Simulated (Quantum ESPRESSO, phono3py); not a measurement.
# SrCl2 (Fm-3m): thermal conductivity from displaced supercells, part 7 of 11

How well does the lattice of SrCl2 conduct heat, and how do the transport settings change the answer?

What experiment has found for this phase:
- thermal conductivity 2.3 W/m/K near room temperature (given in “Predicting the lattice thermal conductivity of solids by solving the Boltzmann transport equation: AFLOW - AAPL an automated, accurate and efficient framework”, 2017, arXiv:1611.05481)

Quantum ESPRESSO 7.5 and phono3py 4.10.0; DFT PBE, scalar-relativistic, plane waves, GBRV ultrasoft pseudopotentials (the session's first sound run).

So far. Step 7 (Harmonic constants from the forces): The time given is that of the 2 pw.x runs on displaced cells behind this step. Step 10 (Third-order constants from the forces): The time given is that of the 56 pw.x runs on displaced cells behind this step.

## (11) Relaxation-time solution, third order supercell 2×2×2, pair cutoff 3.67 Å

The base run: each mode relaxes on its own with natural isotopes, and rates are split into normal and umklapp parts.

This step: DFT PBE, scalar-relativistic, plane waves, GBRV ultrasoft pseudopotentials; phono3py on Quantum ESPRESSO's forces (phono3py 4.10.0).

System of this step: SrCl2. Symmetry: Fm-3m, No. 225, cubic system. The conventional cell has a = 7.039 Å, b = 7.039 Å, c = 7.039 Å, α = 90.00°, β = 90.00°, γ = 90.00°. Sr has 8 Cl at 3.05 Å nearest. Nearest to Cl lie 4 Sr at 3.05 Å. Farther neighbours and most contacts between anions are not listed.

File phono3py.yaml:

```yaml
phono3py:
  version: "4.10.0"
  frequency_unit_conversion_factor: 15.633302
  symmetry_tolerance: 1.00000e-05

physical_unit:
  atomic_mass: "AMU"
  length: "angstrom"
  force: "eV/angstrom"

space_group:
  type: "Fm-3m"
  number: 225
  Hall_symbol: "-F 4 2 3"

primitive_matrix:
- [  1.000000000000000,  0.000000000000000,  0.000000000000000 ]
- [  0.000000000000000,  1.000000000000000,  0.000000000000000 ]
- [  0.000000000000000,  0.000000000000000,  1.000000000000000 ]

supercell_matrix:
- [   2,   0,   0 ]
- [   0,   2,   0 ]
- [   0,   0,   2 ]

# [primitive_cell block left out]
unit_cell:
  lattice:
  - [     0.000000000000000,     3.519622875000001,     3.519622875000001 ] # a
  - [     3.519622875000002,     0.000000000000000,     3.519622875000000 ] # b
  - [     3.519622875000002,     3.519622875000000,     0.000000000000000 ] # c
  points:
  - symbol: Sr # 1
    coordinates: [  0.000000000000000,  0.000000000000000,  0.000000000000000 ]
    mass: 87.620000
    reduced_to: 1
  - symbol: Cl # 2
    coordinates: [  0.250000000000000,  0.250000000000000,  0.250000000000000 ]
    mass: 35.453000
    reduced_to: 2
  - symbol: Cl # 3
    coordinates: [  0.750000000000000,  0.750000000000000,  0.750000000000000 ]
    mass: 35.453000
    reduced_to: 3

# [supercell block left out]
phonon_supercell_matrix:
- [   2,   0,   0 ]
- [   0,   2,   0 ]
- [   0,   0,   2 ]

# [phonon_primitive_cell block left out]
# [phonon_supercell block left out]
nac:
  born_effective_charge:
  - # 1 (Sr)
    - [  2.497200000000000,  0.000000000000000,  0.000000000000000 ]
    - [  0.000000000000000,  2.497200000000000,  0.000000000000000 ]
    - [  0.000000000000000,  0.000000000000000,  2.497200000000000 ]
  - # 2 (Cl)
    - [ -1.248600000000000,  0.000000000000000,  0.000000000000000 ]
    - [  0.000000000000000, -1.248600000000000,  0.000000000000000 ]
    - [  0.000000000000000,  0.000000000000000, -1.248600000000000 ]
  - # 3 (Cl)
    - [ -1.248600000000000,  0.000000000000000,  0.000000000000000 ]
    - [  0.000000000000000, -1.248600000000000,  0.000000000000000 ]
    - [  0.000000000000000,  0.000000000000000, -1.248600000000000 ]
  dielectric_constant:
    - [  2.879700000000000,  0.000000000000000,  0.000000000000000 ]
    - [  0.000000000000000,  2.879700000000000,  0.000000000000000 ]
    - [  0.000000000000000,  0.000000000000000,  2.879700000000000 ]
  unit_conversion_factor: 14.399652
```

Started as:

```
$ phono3py phono3py.yaml --mesh 15 15 15 --br --isotope --nu --ts 100 150 200 300 400 500 600 800
```

What it wrote:

```text
Rust backend (phonors) using rayon (8 threads).
Running in phono3py.load mode.
Spglib version 2.8.0
----------------------------- General settings -----------------------------
Run mode: conductivity-RTA
HDF5 data compression filter: gzip
Crystal structure was read from "phono3py.yaml".
Supercell (dim): [2 2 2]
Phonon supercell (dim-fc2): [2 2 2]
Primitive matrix:
  [1. 0. 0.]
  [0. 1. 0.]
  [0. 0. 1.]
Spacegroup: Fm-3m (225)
Use -v option to watch primitive cell, unit cell, and supercell structures.
NAC parameters were read from "phono3py.yaml".
fc3 was read from "fc3.hdf5".
fc2 was read from "fc2.hdf5".
----------------------------- Force constants ------------------------------
Max drift of fc3: 0.00002107 (zyx) 0.00002107 (zyx) 0.00002107 (zxy)
Max drift of fc2: 0.00000000 (yy) 0.00000000 (xx)
--------------------------- Calculation settings ---------------------------
Non-analytical term correction (NAC): True
NAC unit conversion factor:  14.39965
BZ integration: Tetrahedron-method
Temperature:  100.0  150.0  200.0  300.0  400.0 ... 800.0
Cutoff frequency: 0.01
Mesh sampling: [ 15 15 15 ]
Generating grid system ... [ 15 15 15 ]
fc3-r2q-transformation over three atoms: True
--------------------------- Phonon calculations ----------------------------
Use NAC by Gonze et al. (no real space sum in current implementation)
  PRB 50, 13035(R) (1994), PRB 55, 10355 (1997)
  G-cutoff distance: 0.94, Number of G-points: 307, Lambda: 0.17
Running harmonic phonon calculations...
-------------------- Lattice thermal conductivity (RTA) --------------------
Running heat capacity calculations...
Running velocity calculations...
Running isotope scattering calculations with tetrahedron method...
======================= Grid point 0 (1/120) =======================
q-point: ( 0.00  0.00  0.00)
Boundary mean free path (millimeter): 1000.000
Mass variance parameters: 6.10e-05 5.83e-04 5.83e-04
Number of triplets: 120
Frequency     group velocity (x, y, z)     |gv|
   0.000   (   0.000    0.000    0.000)    0.000
   0.000   (   0.000    0.000    0.000)    0.000
   0.000   (   0.000    0.000    0.000)    0.000
   3.775   (   0.000    0.000    0.000)    0.000
   3.775   (   0.000    0.000    0.000)    0.000
   3.775   (   0.000    0.000    0.000)    0.000
   5.127   (   0.000    0.000    0.000)    0.000
   5.127   (   0.000    0.000    0.000)    0.000
   5.127   (   0.000    0.000    0.000)    0.000
======================= Grid point 1 (2/120) =======================
q-point: ( 0.07  0.00  0.00)
Boundary mean free path (millimeter): 1000.000
Mass variance parameters: 6.10e-05 5.83e-04 5.83e-04
Number of triplets: 344
Frequency     group velocity (x, y, z)     |gv|
   0.438   ( -15.132   15.132   15.132)   26.210
   0.438   ( -15.132   15.132   15.132)   26.210
   0.625   ( -21.865   21.865   21.865)   37.871
   3.781   (  -0.464    0.464    0.464)    0.804
   3.781   (  -0.464    0.464    0.464)    0.804
   5.111   (   1.158   -1.158   -1.158)    2.005
   5.111   (   1.158   -1.158   -1.158)    2.005
[...]
[117 grid points left out]
======================= Grid point 802 (120/120) =======================
q-point: (-0.27  0.47  0.20)
Boundary mean free path (millimeter): 1000.000
Mass variance parameters: 6.10e-05 5.83e-04 5.83e-04
Number of triplets: 904
Frequency     group velocity (x, y, z)     |gv|
[...]
2.401   (   3.086    0.736   -0.000)    3.173
   2.516   (  -9.159   -6.044    0.000)   10.973
   3.232   (  -2.780   20.528   -0.000)   20.715
   3.401   (   1.976  -18.616    0.000)   18.720
   4.228   (   0.482   24.956   -0.000)   24.960
   4.472   (  -1.514  -24.385    0.000)   24.432
   5.617   (   2.533    7.708   -0.000)    8.114
   5.698   (   0.700   -7.443    0.000)    7.475
=================== End of collection of collisions ===================
----------- Thermal conductivity (W/m-k) with tetrahedron method -----------
#  T(K)        xx         yy         zz         yz         xz         xy
  100.0       6.062      6.062      6.062     -0.000      0.000      0.000
  150.0       4.012      4.012      4.012     -0.000      0.000      0.000
  200.0       3.013      3.013      3.013     -0.000      0.000      0.000
  300.0       2.015      2.015      2.015     -0.000      0.000      0.000
  400.0       1.514      1.514      1.514     -0.000      0.000      0.000
  500.0       1.213      1.213      1.213     -0.000      0.000      0.000
  600.0       1.012      1.012      1.012     -0.000      0.000      0.000
  800.0       0.759      0.759      0.759     -0.000      0.000      0.000

Thermal conductivity related properties were written into
"kappa-m151515.hdf5".
Summary of calculation was written in "phono3py.yaml".
```

It took 5.1 s on 8 threads of Arm Neoverse V2, shared host.

This step gave:

```yaml
kappa_at_300_k: 2.015 W/m/K
kappa_xx_yy_zz_at_300_k: 2.015, 2.015, 2.015 W/m/K
normal_share_of_three_phonon_scattering_at_300_k: 0.463
```

W/m/K. Kappa, by row:

| T (K) | xx | yy | zz | yz | xz | xy |
| --- | --- | --- | --- | --- | --- | --- |
| 100 | 6.062 | 6.062 | 6.062 | 0 | 0 | 0 |
| 150 | 4.012 | 4.012 | 4.012 | 0 | 0 | 0 |
| 200 | 3.013 | 3.013 | 3.013 | 0 | 0 | 0 |
| 300 | 2.015 | 2.015 | 2.015 | 0 | 0 | 0 |
| 400 | 1.514 | 1.514 | 1.514 | 0 | 0 | 0 |
| 500 | 1.213 | 1.213 | 1.213 | 0 | 0 | 0 |
| 600 | 1.012 | 1.012 | 1.012 | 0 | 0 | 0 |
| 800 | 0.7594 | 0.7594 | 0.7594 | 0 | 0 | 0 |

The lattice thermal conductivity, xx by temperature:

| temperature (K) | lattice thermal conductivity, xx (W/m/K) |
| --- | --- |
| 100 | 6.06 |
| 150 | 4.01 |
| 200 | 3.01 |
| 300 | 2.02 |
| 400 | 1.51 |
| 500 | 1.21 |
| 600 | 1.01 |
| 800 | 0.759 |

The mean scattering rate at 300 K by frequency:

| frequency (THz) | normal (1/ps) | umklapp (1/ps) |
| --- | --- | --- |
| 0.14 | - | - |
| 0.41 | 0.0431 | 0.00691 |
| 0.68 | 0.0715 | 0.0195 |
| 0.95 | 0.13 | 0.0525 |
| 1.22 | 0.197 | 0.109 |
| 1.49 | 0.248 | 0.169 |
| 1.76 | 0.288 | 0.231 |
| 2.03 | 0.304 | 0.37 |
| 2.30 | 0.329 | 0.566 |
| 2.57 | 0.391 | 0.637 |
| 2.84 | 0.455 | 0.702 |
| 3.11 | 0.505 | 0.654 |
| 3.38 | 0.464 | 0.478 |
| 3.65 | 0.461 | 0.386 |
| 3.92 | 0.454 | 0.461 |
| 4.19 | 0.501 | 0.543 |
| 4.46 | 0.526 | 0.649 |
| 4.74 | 0.509 | 0.714 |
| 5.01 | 0.644 | 0.74 |
| 5.28 | 0.713 | 1.18 |
| 5.55 | 0.915 | 1.56 |
| 5.82 | 1.16 | 1.8 |
| 6.09 | 1.71 | 1.6 |
| 6.36 | 2.42 | 1.1 |

The base value at 300 K is 2.02 W/(m K).

The lattice thermal conductivity, xx is 2.02 W/m/K at 300 K, going as T^-1.0 above 200 K.

## (12) Without isotopes, third order supercell 2×2×2, pair cutoff 3.67 Å

Leaving out the isotope term shows how much the natural mass disorder scatters.

phono3py.yaml is that of step 11.

Started as:

```
$ phono3py phono3py.yaml --mesh 15 15 15 --br --ts 100 150 200 300 400 500 600 800
```

What it wrote:

```text
[banner, memory and clock lines left out]
Rust backend (phonors) using rayon (8 threads).
Running in phono3py.load mode.
Spglib version 2.8.0
----------------------------- General settings -----------------------------
Run mode: conductivity-RTA
HDF5 data compression filter: gzip
Crystal structure was read from "phono3py.yaml".
Supercell (dim): [2 2 2]
Phonon supercell (dim-fc2): [2 2 2]
Primitive matrix:
  [1. 0. 0.]
  [0. 1. 0.]
  [0. 0. 1.]
Spacegroup: Fm-3m (225)
Use -v option to watch primitive cell, unit cell, and supercell structures.
NAC parameters were read from "phono3py.yaml".
fc3 was read from "fc3.hdf5".
fc2 was read from "fc2.hdf5".
----------------------------- Force constants ------------------------------
Max drift of fc3: 0.00002107 (zyx) 0.00002107 (zyx) 0.00002107 (zxy)
Max drift of fc2: 0.00000000 (yy) 0.00000000 (xx)
--------------------------- Calculation settings ---------------------------
Non-analytical term correction (NAC): True
NAC unit conversion factor:  14.39965
BZ integration: Tetrahedron-method
Temperature:  100.0  150.0  200.0  300.0  400.0 ... 800.0
Cutoff frequency: 0.01
Mesh sampling: [ 15 15 15 ]
Generating grid system ... [ 15 15 15 ]
fc3-r2q-transformation over three atoms: True
--------------------------- Phonon calculations ----------------------------
  PRB 50, 13035(R) (1994), PRB 55, 10355 (1997)
  G-cutoff distance: 0.94, Number of G-points: 307, Lambda: 0.17
Running harmonic phonon calculations...
-------------------- Lattice thermal conductivity (RTA) --------------------
Running heat capacity calculations...
Running velocity calculations...
======================= Grid point 0 (1/120) =======================
q-point: ( 0.00  0.00  0.00)
Boundary mean free path (millimeter): 1000.000
Number of triplets: 120
Frequency     group velocity (x, y, z)     |gv|
   0.000   (   0.000    0.000    0.000)    0.000
   0.000   (   0.000    0.000    0.000)    0.000
   0.000   (   0.000    0.000    0.000)    0.000
   3.775   (   0.000    0.000    0.000)    0.000
   3.775   (   0.000    0.000    0.000)    0.000
   3.775   (   0.000    0.000    0.000)    0.000
   5.127   (   0.000    0.000    0.000)    0.000
   5.127   (   0.000    0.000    0.000)    0.000
   5.127   (   0.000    0.000    0.000)    0.000
======================= Grid point 1 (2/120) =======================
q-point: ( 0.07  0.00  0.00)
Boundary mean free path (millimeter): 1000.000
Number of triplets: 344
Frequency     group velocity (x, y, z)     |gv|
   0.438   ( -15.132   15.132   15.132)   26.210
   0.438   ( -15.132   15.132   15.132)   26.210
   0.625   ( -21.865   21.865   21.865)   37.871
   3.781   (  -0.464    0.464    0.464)    0.804
   3.781   (  -0.464    0.464    0.464)    0.804
   5.111   (   1.158   -1.158   -1.158)    2.005
   5.111   (   1.158   -1.158   -1.158)    2.005
[...]
[117 grid points left out]
======================= Grid point 802 (120/120) =======================
q-point: (-0.27  0.47  0.20)
Boundary mean free path (millimeter): 1000.000
Number of triplets: 904
Frequency     group velocity (x, y, z)     |gv|
[...]
2.401   (   3.086    0.736   -0.000)    3.173
   2.516   (  -9.159   -6.044    0.000)   10.973
   3.232   (  -2.780   20.528   -0.000)   20.715
   3.401   (   1.976  -18.616    0.000)   18.720
   4.228   (   0.482   24.956   -0.000)   24.960
   4.472   (  -1.514  -24.385    0.000)   24.432
   5.617   (   2.533    7.708   -0.000)    8.114
   5.698   (   0.700   -7.443    0.000)    7.475
=================== End of collection of collisions ===================
----------- Thermal conductivity (W/m-k) with tetrahedron method -----------
#  T(K)        xx         yy         zz         yz         xz         xy
  100.0       6.186      6.186      6.186     -0.000      0.000      0.000
  150.0       4.071      4.071      4.071     -0.000      0.000      0.000
  200.0       3.048      3.048      3.048     -0.000      0.000      0.000
  300.0       2.031      2.031      2.031     -0.000      0.000      0.000
  400.0       1.523      1.523      1.523     -0.000      0.000      0.000
  500.0       1.219      1.219      1.219     -0.000      0.000      0.000
  600.0       1.016      1.016      1.016     -0.000      0.000      0.000
  800.0       0.762      0.762      0.762     -0.000      0.000      0.000

Thermal conductivity related properties were written into
"kappa-m151515.hdf5".
Summary of calculation was written in "phono3py.yaml".
```

Elapsed: 4 s, on 8 threads.

Numbers from this step:

- κ at 300 K: 2.031 W/m/K
- κ xx, yy, zz at 300 K: 2.031, 2.031, 2.031 W/m/K

W/m/K. Kappa, by row:

```
T (K)      xx      yy      zz  yz  xz  xy
  100   6.186   6.186   6.186   0   0   0
  150   4.071   4.071   4.071   0   0   0
  200   3.048   3.048   3.048   0   0   0
  300   2.031   2.031   2.031   0   0   0
  400   1.523   1.523   1.523   0   0   0
  500   1.219   1.219   1.219   0   0   0
  600   1.016   1.016   1.016   0   0   0
  800  0.7618  0.7618  0.7618   0   0   0
```

κ at 300 K goes from 2.02 in the base run to 2.03 W/(m K).

## (13) Another q-mesh, third order supercell 2×2×2, pair cutoff 3.67 Å

The q-mesh of the transport sums changes, with the same scattering terms.

phono3py.yaml is that of step 12.

Started as:

```
$ phono3py phono3py.yaml --mesh 3 3 3 --br --isotope --ts 100 300 600
```

What it wrote:

```text
[banner, memory and clock lines left out]
Rust backend (phonors) using rayon (8 threads).
Running in phono3py.load mode.
Spglib version 2.8.0
----------------------------- General settings -----------------------------
Run mode: conductivity-RTA
HDF5 data compression filter: gzip
Crystal structure was read from "phono3py.yaml".
Supercell (dim): [2 2 2]
Phonon supercell (dim-fc2): [2 2 2]
Primitive matrix:
  [1. 0. 0.]
  [0. 1. 0.]
  [0. 0. 1.]
Spacegroup: Fm-3m (225)
Use -v option to watch primitive cell, unit cell, and supercell structures.
NAC parameters were read from "phono3py.yaml".
fc3 was read from "fc3.hdf5".
fc2 was read from "fc2.hdf5".
----------------------------- Force constants ------------------------------
Max drift of fc3: 0.00002107 (zyx) 0.00002107 (zyx) 0.00002107 (zxy)
Max drift of fc2: 0.00000000 (yy) 0.00000000 (xx)
--------------------------- Calculation settings ---------------------------
Non-analytical term correction (NAC): True
NAC unit conversion factor:  14.39965
BZ integration: Tetrahedron-method
Temperature:  100.0  300.0  600.0
Cutoff frequency: 0.01
Mesh sampling: [ 3 3 3 ]
Generating grid system ... [ 3 3 3 ]
fc3-r2q-transformation over three atoms: True
--------------------------- Phonon calculations ----------------------------
  PRB 50, 13035(R) (1994), PRB 55, 10355 (1997)
  G-cutoff distance: 0.94, Number of G-points: 307, Lambda: 0.17
Running harmonic phonon calculations...
-------------------- Lattice thermal conductivity (RTA) --------------------
Running heat capacity calculations...
Running velocity calculations...
Running isotope scattering calculations with tetrahedron method...
======================= Grid point 0 (1/4) =======================
q-point: ( 0.00  0.00  0.00)
Boundary mean free path (millimeter): 1000.000
Mass variance parameters: 6.10e-05 5.83e-04 5.83e-04
Number of triplets: 4
Frequency     group velocity (x, y, z)     |gv|
   0.000   (   0.000    0.000    0.000)    0.000
   0.000   (   0.000    0.000    0.000)    0.000
   0.000   (   0.000    0.000    0.000)    0.000
   3.775   (   0.000    0.000    0.000)    0.000
   3.775   (   0.000    0.000    0.000)    0.000
   3.775   (   0.000    0.000    0.000)    0.000
   5.127   (   0.000    0.000    0.000)    0.000
   5.127   (   0.000    0.000    0.000)    0.000
   5.127   (   0.000    0.000    0.000)    0.000
======================= Grid point 1 (2/4) =======================
q-point: ( 0.33  0.00  0.00)
Boundary mean free path (millimeter): 1000.000
Mass variance parameters: 6.10e-05 5.83e-04 5.83e-04
Number of triplets: 6
Frequency     group velocity (x, y, z)     |gv|
   1.728   (  -6.198    6.198    6.198)   10.736
   1.728   (  -6.198    6.198    6.198)   10.736
   2.884   ( -16.283   16.283   16.283)   28.202
   4.027   (  -4.237    4.237    4.237)    7.339
   4.027   (  -4.237    4.237    4.237)    7.339
   4.750   (   4.752   -4.752   -4.752)    8.230
   4.750   (   4.752   -4.752   -4.752)    8.230
[...]
======================= Grid point 4 (3/4) =======================
q-point: ( 0.33  0.33  0.00)
Boundary mean free path (millimeter): 1000.000
Mass variance parameters: 6.10e-05 5.83e-04 5.83e-04
Number of triplets: 6
Frequency     group velocity (x, y, z)     |gv|
[...]
======================= Grid point 5 (4/4) =======================
q-point: (-0.33  0.33  0.00)
Boundary mean free path (millimeter): 1000.000
Mass variance parameters: 6.10e-05 5.83e-04 5.83e-04
Number of triplets: 8
Frequency     group velocity (x, y, z)     |gv|
[...]
2.350   (  -4.310    4.310   -0.000)    6.096
   3.180   (  -8.334    8.334   -0.000)   11.786
   3.307   (   3.904   -3.904    0.000)    5.520
   3.439   ( -12.894   12.894   -0.000)   18.235
   3.818   (  -5.285    5.285   -0.000)    7.474
   4.973   (   7.308   -7.308    0.000)   10.335
   5.215   (  -0.092    0.092   -0.000)    0.130
   5.719   (   4.603   -4.603    0.000)    6.510
=================== End of collection of collisions ===================
----------- Thermal conductivity (W/m-k) with tetrahedron method -----------
#  T(K)        xx         yy         zz         yz         xz         xy
  100.0       2.266      2.266      2.266     -0.000      0.000      0.000
  300.0       0.793      0.793      0.793     -0.000      0.000      0.000
  600.0       0.399      0.399      0.399     -0.000      0.000      0.000

Thermal conductivity related properties were written into
"kappa-m333.hdf5".
Summary of calculation was written in "phono3py.yaml".
```

It took 0.53 s on 8 threads; 0.55 s of CPU time.

Numbers from this step:

* κ at 300 K: 0.7925 W/m/K
* κ xx, yy, zz at 300 K: 0.7925, 0.7925, 0.7925 W/m/K

W/m/K. Kappa, by row:

| T (K) | xx | yy | zz | yz | xz | xy |
| --- | --- | --- | --- | --- | --- | --- |
| 100 | 2.266 | 2.266 | 2.266 | 0 | 0 | 0 |
| 300 | 0.7925 | 0.7925 | 0.7925 | 0 | 0 | 0 |
| 600 | 0.3992 | 0.3992 | 0.3992 | 0 | 0 | 0 |

This mesh is too coarse for the transport sums: κ at 300 K comes out at 0.792 against 2.02 W/(m K) in the base run.

(Part 7 of 11 ends here.)

[Logs are printed without paths, hosts, clocks, repeated set-up lines and the standing remarks that a program may print on its own settings, such as how far it seeks lower states.]

[Hosts, paths, dates, database ids (printed as entryN), source tags and the programs' standing remarks are cut or masked in the printed files.]

[A step with changed settings may run another functional than the one named; its input shows which.]

[Of the runs on displaced cells, only some may be shown.]
